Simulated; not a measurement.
# BeCo: parallel and opposed starts

Does BeCo prefer parallel or opposed moments?

Method: PBEsol; plane-wave spin-polarised DFT, collinear, PAW, self-consistent single point; PAW set soft_1.

### 1. The starting structure

The structure is cubic, space group Pm-3m (No. 221). Conventional cell: a = 2.606 Å, b = 2.606 Å, c = 2.606 Å, α = 90.00°, β = 90.00°, γ = 90.00°. Be has 8 Co at 2.26 Å nearest. Nearest to Co lie 8 Be at 2.26 Å. Farther neighbours are not listed.

### 2. Order 1, typed as ferro +

The density is converged from the given moments; the state reached depends on that start.

All moments start parallel, the simplest order.

input.yaml

```yaml
crystal:
  lattice:
    - [2.606, 0.0, 0.0]
    - [0.0, 2.606, 0.0]
    - [0.0, 0.0, 2.606]
  atoms:
    - { symbol: Be, position: [0.0, 0.0, 0.0] }
    - { symbol: Co, position: [0.5, 0.5, 0.5], spin: 2.0 }
magnetization:
  spin_polarized: true
kpoints:
  mp_grid: { grid: [16, 16, 16] }
hamiltonian:
  xc: pbesol
  pseudopotentials: { kind: paw, paw: { folder: soft_1 }, xc_functional: pbe }
scf:
  occupations: { method: fermi_dirac, width: 0.1 }
  lower_state_search: "off"
checkpoint:
  write: ground.run
  compress: false
  write_wavefunctions: false
  write_every: 100000
```

Run with:

```bash
> dft run input.yaml --threads 4 --pin off --max-ram 8192MiB --backend cpu --events-out ev --progress --plain --runs-dir out
```

Numbers of over 12 decimals in the logs are rounded to 6 here.

Output:

```text
Engine: dft, aarch64-unknown-linux-gnu
Pseudopotentials: kind: paw
Pseudopotential: Be, paw, valence charge 2, recommended cutoff 420 eV (normal), soft_1/Be.paw
Pseudopotential: Co, paw, valence charge 17, recommended cutoff 420 eV (normal), soft_1/Co.paw
Functional definition: PBEsol
  exchange = pbesol_x
  correlation = pbesol_c
Crystal: 2 atoms, lattice volume = 17.698 Å³
Basis set: ecut = 420 eV, 341 PW (Γ)
Bands: 15, of which v1, the nominal top of the filled ones, is band 10 counted from 1 (9 counted from 0)
Symmetry: 48 space group operations
Space group: Pm-3m (ITA 221), of the structure as read, at distance tolerance 2.6e-5 Å
Magnetic group: BNS 221.92 (UNI 1594), of the structure as read, at distance tolerance 2.6e-5 Å
k-points: 165 of 4096
Non-local potential: Be, projectors of the file, l = 0: 2, l = 1: 2, l = 2: 1
Non-local potential: Co, projectors of the file, l = 0: 3, l = 1: 2, l = 2: 3, l = 3: 1
PAW form: soft (Blöchl's): semilocal exchange-correlation on the pseudo side does not see the compensation charge
PAW frozen core: Be, regenerated for the run's functional, and the local potential with it (the file was generated under x = pbe(κ = 0.804, μ = 0.219515), c = pbe(β = 0.066725))
PAW frozen core: Co, regenerated for the run's functional, and the local potential with it (the file was generated under x = pbe(κ = 0.804, μ = 0.219515), c = pbe(β = 0.066725))
PAW one-centre angular grid: Be, 110 points (default); XC on 64 Gauss nodes
PAW one-centre angular grid: Co, 590 points (default); XC on 64 Gauss nodes
Initial density: superposition of atomic densities (chi_scale 0.1, normalization cell)
Starting moments: Σ|m| = 2 μB on 1 of 2 sites
Initial wavefunctions: pseudopotential atomic-orbital guess
Functional: x = pbesol(κ = 0.804, μ = 0.123457), c = pbesol(β = 0.046)
iter 1 solved again at ethr=2.09e-3 eV; its pass at ethr=3.10e-3 eV (dr2=3.96e-1 eV) is discarded
SCF iter   1: F=—  HF=-5183.724931 eV  |F-HF|=—  |Δ(HF+E_count)|=         —  Δρ=1.05e-1 (↑1.05e-1 ↓5.92e-2)  dr2=4.01e-1  dr2_m=1.06e0  M=0.972 μB ∫|m|=1.165 μB  β_m=0.30  ethr=2.09e-3  ⟨swp⟩=1.0  Hψ=31805  notcnv=0
preconditioner: auto → none  [metal: Δε(μ)=0.004 eV  Ē_g=11.464 eV  σ=0.100 eV  W_gap=0.01  n_scr=6 (ndim 8)  ℏωp=29.3 eV  f_vac=0.000  D(μ)=2.08/eV (n_scr^D=26)  sad-step TF]
SCF iter   2: F=—  HF=-5183.764811 eV  |F-HF|=—  |Δ(HF+E_count)|=   3.99e-2  Δρ=8.66e-2 (↑5.83e-2 ↓8.66e-2)  dr2=7.81e-2  dr2_m=8.35e-1  M=0.828 μB ∫|m|=1.038 μB  β_m=0.30  ethr=2.09e-3  ⟨swp⟩=2.5  Hψ=8266  notcnv=0
SCF iter   3: F=—  HF=-5183.848151 eV  |F-HF|=—  |Δ(HF+E_count)|=   8.33e-2  Δρ=6.78e-2 (↑4.94e-2 ↓6.78e-2)  dr2=3.42e-2  dr2_m=5.49e-1  M=0.768 μB ∫|m|=0.973 μB  β_m=0.30  ethr=4.11e-4  ⟨swp⟩=2.1  Hψ=8900  notcnv=0  defer=88
SCF iter   4: F=—  HF=-5183.915574 eV  |F-HF|=—  |Δ(HF+E_count)|=   6.74e-2  Δρ=4.99e-2 (↑4.40e-2 ↓4.99e-2)  dr2=5.43e-3  dr2_m=3.57e-1  M=0.725 μB ∫|m|=0.920 μB  β_m=0.30  ethr=1.80e-4  ⟨swp⟩=2.0  Hψ=8124  notcnv=0  defer=95
SCF iter   5: F=—  HF=-5183.942604 eV  |F-HF|=—  |Δ(HF+E_count)|=   2.70e-2  Δρ=4.16e-2 (↑3.45e-2 ↓4.16e-2)  dr2=7.27e-3  dr2_m=2.34e-1  M=0.690 μB ∫|m|=0.875 μB  β_m=0.30  ethr=2.86e-5  ⟨swp⟩=1.8  Hψ=6207  notcnv=0  defer=96
SCF iter   6: F=—  HF=-5183.958176 eV  |F-HF|=—  |Δ(HF+E_count)|=   1.56e-2  Δρ=3.11e-2 (↑3.11e-2 ↓3.08e-2)  dr2=2.56e-5  dr2_m=1.56e-1  M=0.663 μB ∫|m|=0.837 μB  β_m=0.30  ethr=2.86e-5  ⟨swp⟩=1.7  Hψ=5660  notcnv=0  defer=96
SCF iter   7: F=—  HF=-5183.968788 eV  |F-HF|=—  |Δ(HF+E_count)|=   1.06e-2  Δρ=2.63e-2 (↑2.63e-2 ↓2.56e-2)  dr2=7.22e-5  dr2_m=1.09e-1  M=0.634 μB ∫|m|=0.799 μB  β_m=0.30  ethr=1.35e-7  ⟨swp⟩=2.1  Hψ=8170  notcnv=0  defer=96
SCF iter   8: F=—  HF=-5183.976174 eV  |F-HF|=—  |Δ(HF+E_count)|=   7.39e-3  Δρ=2.32e-2 (↑2.32e-2 ↓2.09e-2)  dr2=6.96e-4  dr2_m=7.87e-2  M=0.609 μB ∫|m|=0.765 μB  β_m=0.30  ethr=1.35e-7  ⟨swp⟩=2.0  Hψ=8154  notcnv=0  defer=96
Mixer restart at iter 8: flushing history
spin-set hold released at iteration 8 (site moments contracting): the magnetisation degrees of freedom join the quasi-Newton model from the next iteration; the mixer history was flushed
[...]
SCF iter  10: F=—  HF=-5184.019572 eV  |F-HF|=—  |Δ(HF+E_count)|=   3.82e-2  Δρ=2.88e-2 (↑2.88e-2 ↓1.05e-2)  dr2=1.87e-1  dr2_m=1.41e-2  M=0.512 μB ∫|m|=0.625 μB  β_m=0.19  ethr=1.35e-7  ⟨swp⟩=3.8  Hψ=13832  notcnv=0  defer=96  recentre
SCF iter  11: F=—  HF=-5183.993061 eV  |F-HF|=—  |Δ(HF+E_count)|=   2.65e-2  Δρ=1.10e-2 (↑1.02e-2 ↓1.10e-2)  dr2=1.41e-4  dr2_m=1.82e-2  M=0.500 μB ∫|m|=0.618 μB  β_m=0.51  ethr=1.35e-7  ⟨swp⟩=3.1  Hψ=15446  notcnv=0  defer=114
SCF iter  12: F=—  HF=-5183.998794 eV  |F-HF|=—  |Δ(HF+E_count)|=   5.73e-3  Δρ=2.46e-3 (↑7.51e-4 ↓2.46e-3)  dr2=3.72e-4  dr2_m=3.98e-4  M=0.386 μB ∫|m|=0.462 μB  β_m=0.76  ethr=1.35e-7  ⟨swp⟩=3.0  Hψ=10331  notcnv=0  defer=115
SCF iter  13: F=—  HF=-5183.999119 eV  |F-HF|=—  |Δ(HF+E_count)|=   3.25e-4  Δρ=2.82e-4 (↑2.82e-4 ↓1.85e-4)  dr2=1.30e-5  dr2_m=5.08e-6  M=0.355 μB ∫|m|=0.414 μB  β_m=0.87  ethr=1.35e-7  ⟨swp⟩=2.1  Hψ=7448  notcnv=0  defer=117
SCF iter  14: F=—  HF=-5183.999128 eV  |F-HF|=—  |Δ(HF+E_count)|=   8.59e-6  Δρ=5.56e-5 (↑5.56e-5 ↓3.07e-5)  dr2=2.55e-7  dr2_m=2.29e-7  M=0.355 μB ∫|m|=0.413 μB  β_m=0.94  ethr=6.82e-8  ⟨swp⟩=1.6  Hψ=5328  notcnv=0  defer=117
iter 15 did not close the SCF: its close was put off for a magnetic moment that had not settled (scf_convergence_deferred on its scf_iter line)
SCF iter  15: F=-5183.999128 eV  HF=-5183.999128 eV  |F-HF|=7.53e-8  |Δ(HF+E_count)|=   2.86e-7  Δρ=1.69e-5 (↑1.69e-5 ↓1.09e-5)  dr2=7.16e-8  dr2_m=3.76e-9  M=0.355 μB ∫|m|=0.413 μB  β_m=0.95  ethr=5.26e-10  ⟨swp⟩=2.8  Hψ=10401  notcnv=0
iter 16 did not close the SCF: its close was put off for a magnetic moment that had not settled (scf_convergence_deferred on its scf_iter line)
SCF iter  16: F=-5183.999128 eV  HF=-5183.999128 eV  |F-HF|=2.56e-10  |Δ(HF+E_count)|=   4.43e-9  Δρ=2.79e-6 (↑2.79e-6 ↓2.73e-6)  dr2=1.41e-10  dr2_m=1.20e-9  M=0.355 μB ∫|m|=0.413 μB  β_m=0.89  ethr=3.77e-10  ⟨swp⟩=1.0  Hψ=13803  notcnv=0
SCF iter  17: F=-5183.999128 eV  HF=-5183.999128 eV  |F-HF|=8.28e-11  |Δ(HF+E_count)|=  7.16e-10  Δρ=1.74e-6 (↑1.50e-6 ↓1.74e-6)  dr2=8.07e-12  dr2_m=4.25e-10  M=0.355 μB ∫|m|=0.413 μB  ethr=1.00e-12  ⟨swp⟩=1.1  Hψ=14059  notcnv=0
SCF 1 converged in 17 iterations: F = -5183.999128 eV  dr2 = 8.07e-12
  greatest PAW one-centre occupation: 1.000 electrons in one spin orbital (limit 2), on the Co atom at site 1 (counted from 0), in its partial waves of l = 1
SCF converged after 17 iterations
Magnetization: 0.3552 μB (9.6776 up, 9.3224 down)
Absolute magnetization: 0.4130 μB (∫|ρ↑−ρ↓|, with the PAW one-centre terms)
Spin contamination: 0.0030 ħ² per cell (⟨S²⟩ above its minimum at these occupations)
Per-site moments (μB) at R_I (Å): [(-0.017420, 0.930956), (0.376069, 0.930956)]
Free energy (F): -5183.999128 eV
Harris-Foulkes:  -5183.999128 eV  (|F-HF|=8.28e-11)
Internal energy: -5183.935085 eV  (E = F + TS)
E sigma→0 (E₀):  -5183.967107 eV
Entropy (-TS):   -0.064043 eV (-32.021 meV/atom)
Fermi energy:    14.310304 eV
--- Per-component energies (eV) ---
  E_band       = -288.269111
  E_kinetic    = 316.038269
  E_local      = -3221.301627  (includes V_loc(G=0)·N_el)
  E_nonlocal   = 441.182716
  E_hartree    = 1437.304457
  E_xc         = -112.882385
  E_vxc        = -140.430371  (∫ρ·V_xc dr)
  E_paw        = -1597.032559  (= ΣΔE_a)
  E_vpaw       = -558.366793  (= ΣTr[D̂ρ^β])
  E_aug_tail   = -0.000009  (compensation charges beyond the density's cutoff)
  E_ewald      = -2447.441898
  E_core_change = 0.197951  (= ΣΔE_core)
  E_smearing   = -0.064043  (= −TS)
  E_closure    = 0.000000  (closes the sum)
  Σ components = -5183.999128   (vs F -5183.999128, Δ=0.00e0)
```

Elapsed: 2.1 s, on 4 threads of Arm Neoverse V2, shared host; peak memory 0.31 GiB.

Reading the cycles: dr2 is the Hartree energy of the density residual (eV), the measure of convergence; HF is the Harris–Foulkes estimate of the energy, which meets the free energy F at convergence.

Site moment by atom:

```
atom  site moment (μB)
 Be1            -0.017
 Co2             0.376
```

The run ends ferromagnetic, with moments up to 0.376 μB.

### 3. Run 2 (antiferro q=(1/2,1/2,1/2) +−)

Wavevectors q are in fractions of the reciprocal vectors of the first cell as typed.

Now an order with opposed moments, at the same cutoff and smearing.

The cell is doubled to 4 atoms to hold this order.

input.yaml, the sections that differ from step 2:

```yaml
crystal:
  lattice:
    - [5.212, 0.0, 0.0]
    - [2.606, 2.606, 0.0]
    - [2.606, 0.0, 2.606]
  atoms:
    - { symbol: Be, position: [0.0, 0.0, 0.0] }
    - { symbol: Be, position: [0.5, 0.0, 0.0] }
    - { symbol: Co, position: [0.75, 0.5, 0.5], spin: 2.0 }
    - { symbol: Co, position: [0.25, 0.5, 0.5], spin: -2.0 }
kpoints:
  mp_grid: { grid: [8, 16, 16] }
# magnetization, hamiltonian, scf, checkpoint: as in step 2
```

Output:

```text
[...]
Crystal: 4 atoms, lattice volume = 35.396 Å³
Basis set: ecut = 420 eV, 701 PW (Γ)
Bands: 26, of which v1, the nominal top of the filled ones, is band 19 counted from 1 (18 counted from 0)
[... 1 set-up line left out ...]
[...]
k-points: 85 of 2048
[...]
Starting moments: Σ|m| = 4 μB on 2 of 4 sites
Starting magnetic order: antiferromagnet; a translation exchanges its spin sublattices: spin-degenerate at every k-point
[...]
SCF iter   1: F=—  HF=-10367.364972 eV  |F-HF|=—  |Δ(HF+E_count)|=         —  Δρ=8.58e-2 (↑8.58e-2 ↓8.58e-2)  dr2=7.32e-1  dr2_m=2.16e0  M=0.000 μB ∫|m|=2.272 μB  β_m=0.30  ethr=1.90e-3  ⟨swp⟩=1.1  Hψ=11378  notcnv=0
[...]
spin=Collinear: Kerker preconditioning applied to the charge; magnetization (m = ρ↑ − ρ↓) channel mixes plain (no charge-response kernel on spin).
SCF iter   2: F=—  HF=-10367.414825 eV  |F-HF|=—  |Δ(HF+E_count)|=   4.99e-2  Δρ=7.43e-2 (↑7.43e-2 ↓7.43e-2)  dr2=1.58e-1  dr2_m=1.68e0  M=0.000 μB ∫|m|=1.993 μB  β_m=0.30  ethr=1.90e-3  ⟨swp⟩=2.3  Hψ=3558  notcnv=0
[...]
SCF iter  19: F=-10367.992494 eV  HF=-10367.992494 eV  |F-HF|=1.46e-10  |Δ(HF+E_count)|=   4.61e-9  Δρ=5.31e-7 (↑5.31e-7 ↓5.31e-7)  dr2=2.50e-10  dr2_m=1.45e-11  M=0.000 μB ∫|m|=0.000 μB  ethr=7.30e-12  ⟨swp⟩=1.1  Hψ=6376  notcnv=0
WARN: the starting moments were not kept: the SCF closed with an absolute magnetisation of 8.0e-6 μB, where they sum to 4 μB in size (2 sites). That is at most 0.1 of that sum. Measured as dr2_m measures the in/out step, that magnetisation stands 4.6e-11 eV from none, at or under the dr2_threshold of 1.0e-7 eV: it is no larger than a step whose dr2_m would equal this threshold. The system may hold no moment; this SCF [...]
SCF 1 converged in 19 iterations: F = -10367.992494 eV  dr2 = 2.50e-10
[...]
SCF converged after 19 iterations
Magnetization: 0.0000 μB (19.0000 up, 19.0000 down)
Absolute magnetization: 0.0000 μB (∫|ρ↑−ρ↓|, with the PAW one-centre terms)
[...]
Per-site moments (μB) at R_I (Å): [(-2.7091958907088026e-18, 0.930956), (2.7091958907087907e-18, 0.930956), (3.3116561298248068e-6, 0.930956), (-3.3116561298248068e-6, 0.930956)]
Free energy (F): -10367.992494 eV
[...]
Internal energy: -10367.848004 eV  (E = F + TS)
E sigma→0 (E₀):  -10367.920249 eV
Entropy (-TS):   -0.144490 eV (-36.123 meV/atom)
Fermi energy:    14.268581 eV
[...]
```

It took 2 s on 4 threads; peak memory 0.37 GiB.

The site moment vanishes on all atoms.

The run ends non-magnetic by the rule used here (no moment over 0.15 μB; the largest is 0.000), 1.44 meV an atom above the first run in free energy.

### 4. Run 3 (antiferro q=(0,1/2,1/2) +−)

The density is converged from the given moments; the state reached depends on that start.

This order needs a doubled cell of 4 atoms.

This run holds the same structure in another cell (a 5.212 → 2.606 Å, b 3.685 → 5.212 Å, α 60.0 → 45.0°, β 45.0 → 90.0°, γ 45.0 → 90.0°).

input.yaml, the sections that differ from step 3:

```yaml
crystal:
  lattice:
    - [2.606, 0.0, 0.0]
    - [0.0, 5.212, 0.0]
    - [0.0, 2.606, 2.606]
  atoms:
    - { symbol: Be, position: [0.0, 0.0, 0.0] }
    - { symbol: Be, position: [0.0, 0.5, 0.0] }
    - { symbol: Co, position: [0.5, 0.0, 0.5], spin: 2.0 }
    - { symbol: Co, position: [0.5, 0.5, 0.5], spin: -2.0 }
kpoints:
  mp_grid: { grid: [16, 8, 16] }
# magnetization, hamiltonian, scf, checkpoint: as in step 3
```

Output:

```text
[...]
Crystal: 4 atoms, lattice volume = 35.396 Å³
Basis set: ecut = 420 eV, 697 PW (Γ)
Bands: 26, of which v1, the nominal top of the filled ones, is band 19 counted from 1 (18 counted from 0)
Symmetry: 16 space group operations
[...]
k-points: 225 of 2048
[...]
Starting moments: Σ|m| = 4 μB on 2 of 4 sites
[...]
Per-site moments (μB) at R_I (Å): [(-1.0794677119851023e-16, 0.930956), (1.0794677119851023e-16, 0.930956), (-6.136721881426532e-6, 0.930956), (6.136721881426532e-6, 0.930956)]
Free energy (F): -10367.992543 eV
[...]
Internal energy: -10367.848053 eV  (E = F + TS)
E sigma→0 (E₀):  -10367.920298 eV
Entropy (-TS):   -0.144490 eV (-36.123 meV/atom)
Fermi energy:    14.268595 eV
[...]
[key lines of the parts left out:]
SCF converged after 21 iterations
Magnetization: 0.0000 μB (19.0000 up, 19.0000 down)
```

Elapsed: 5.6 s, on 4 threads; peak memory 0.49 GiB.

The site moment vanishes on all atoms.

The run ends non-magnetic by the rule used here (no moment over 0.15 μB; the largest is 0.000), 1.43 meV an atom above the first run in free energy.

### 5. Start 4: antiferro q=(0,0,1/2) +−

The cell is doubled to 4 atoms to hold this order.

This run holds the same structure in another cell (b 5.212 → 2.606 Å, c 3.685 → 5.212 Å, α 45.0 → 90.0°).

input.yaml, the sections that differ from step 4:

```yaml
crystal:
  lattice:
    - [2.606, 0.0, 0.0]
    - [0.0, 2.606, 0.0]
    - [0.0, 0.0, 5.212]
  atoms:
    - { symbol: Be, position: [0.0, 0.0, 0.0] }
    - { symbol: Be, position: [0.0, 0.0, 0.5] }
    - { symbol: Co, position: [0.5, 0.5, 0.25], spin: 2.0 }
    - { symbol: Co, position: [0.5, 0.5, 0.75], spin: -2.0 }
kpoints:
  mp_grid: { grid: [16, 16, 8] }
# magnetization, hamiltonian, scf, checkpoint: as in step 4
```

Output:

```text
[...]
Crystal: 4 atoms, lattice volume = 35.396 Å³
Basis set: ecut = 420 eV, 677 PW (Γ)
Bands: 26, of which v1, the nominal top of the filled ones, is band 19 counted from 1 (18 counted from 0)
[... 1 set-up line left out ...]
[...]
k-points: 225 of 2048
[...]
Starting moments: Σ|m| = 4 μB on 2 of 4 sites
[...]
Absolute magnetization: 0.0000 μB (∫|ρ↑−ρ↓|, with the PAW one-centre terms)
[...]
Per-site moments (μB) at R_I (Å): [(0, 0.930956), (0, 0.930956), (1.2660947877276404e-5, 0.930956), (-1.2660947877276404e-5, 0.930956)]
Free energy (F): -10367.992587 eV
[...]
Internal energy: -10367.848097 eV  (E = F + TS)
E sigma→0 (E₀):  -10367.920342 eV
Entropy (-TS):   -0.144490 eV (-36.122 meV/atom)
Fermi energy:    14.268626 eV
[...]
[key lines of the parts left out:]
SCF converged after 21 iterations
Magnetization: 0.0000 μB (19.0000 up, 19.0000 down)
```

It took 5.1 s on 4 threads; peak memory 0.49 GiB; 19 s of CPU time.

The run ends non-magnetic by the rule used here (no moment over 0.15 μB; the largest is 0.000), 1.42 meV an atom above the first run in free energy.

### 6. The states side by side

Lowest of the starts tried; no proof of the ground state; «order kept» is no where a typed moment turned over or fell under 0.15 μB. Ranking, by row:

```
                 typed order    final state  order kept  energy over the lowest (meV an atom)  energy (meV a magnetic atom)  largest moment (μB)  net moment (μB a cell)  atoms
                     ferro +  ferromagnetic         yes                                     0                             0                0.376                   0.355      2
    antiferro q=(0,0,1/2) +-   non-magnetic          no                                 1.417                         2.834                    0                       0      4
  antiferro q=(0,1/2,1/2) +-   non-magnetic          no                                 1.428                         2.857                    0                       0      4
antiferro q=(1/2,1/2,1/2) +-   non-magnetic          no                                  1.44                         2.881                    0                       0      4
```

### 7. Results

| Item | Value |
| --- | --- |
| lowest state found | ferromagnetic (typed ferro +) |
| largest site moment in that state | 0.376 μB |
| net moment a cell in that state | 0.36 μB |
| next state | non-magnetic, 2.83 meV a magnetic atom higher |

Of the runs that finished, the ferromagnetic state from the start «ferro +» lies lowest, with moments up to 0.376 μB, 2.8 meV a magnetic atom below the next, a non-magnetic state. That difference is the free energy gained by forming the moments at this smearing; at zero width it is larger. 3 of 4 starts lost or turned typed moments, so their energies belong to the state reached, not the one typed. These are free energies at a smearing of 0.1 eV.

**Limits.** Only free energies at a smearing of 0.1 eV are compared; with states at the Fermi level the differences shift at zero width. Only the starts of this study were tried; further patterns, canted and longer-period orders are not in the ranking. The cell is a database entry; whether it is the phase that this substance takes at low temperature was not checked, so the results belong to this structure alone. The program's own search for lower states was off in the run that this rests on.

[Logs and program files are shortened in this print: banners, set-up blocks, solver, clock and traceback lines can be left out without a mark of their own.]

[Logs are printed without paths, hosts, clocks, repeated set-up lines and the standing remarks that a program may print on its own settings, such as how far it seeks lower states.]

[Hosts, paths, dates, database ids (printed as entryN), source tags and the programs' standing remarks are cut or masked in the printed files.]

[Where a cell is said to come from a database of computed structures, the database is the Materials Project.]
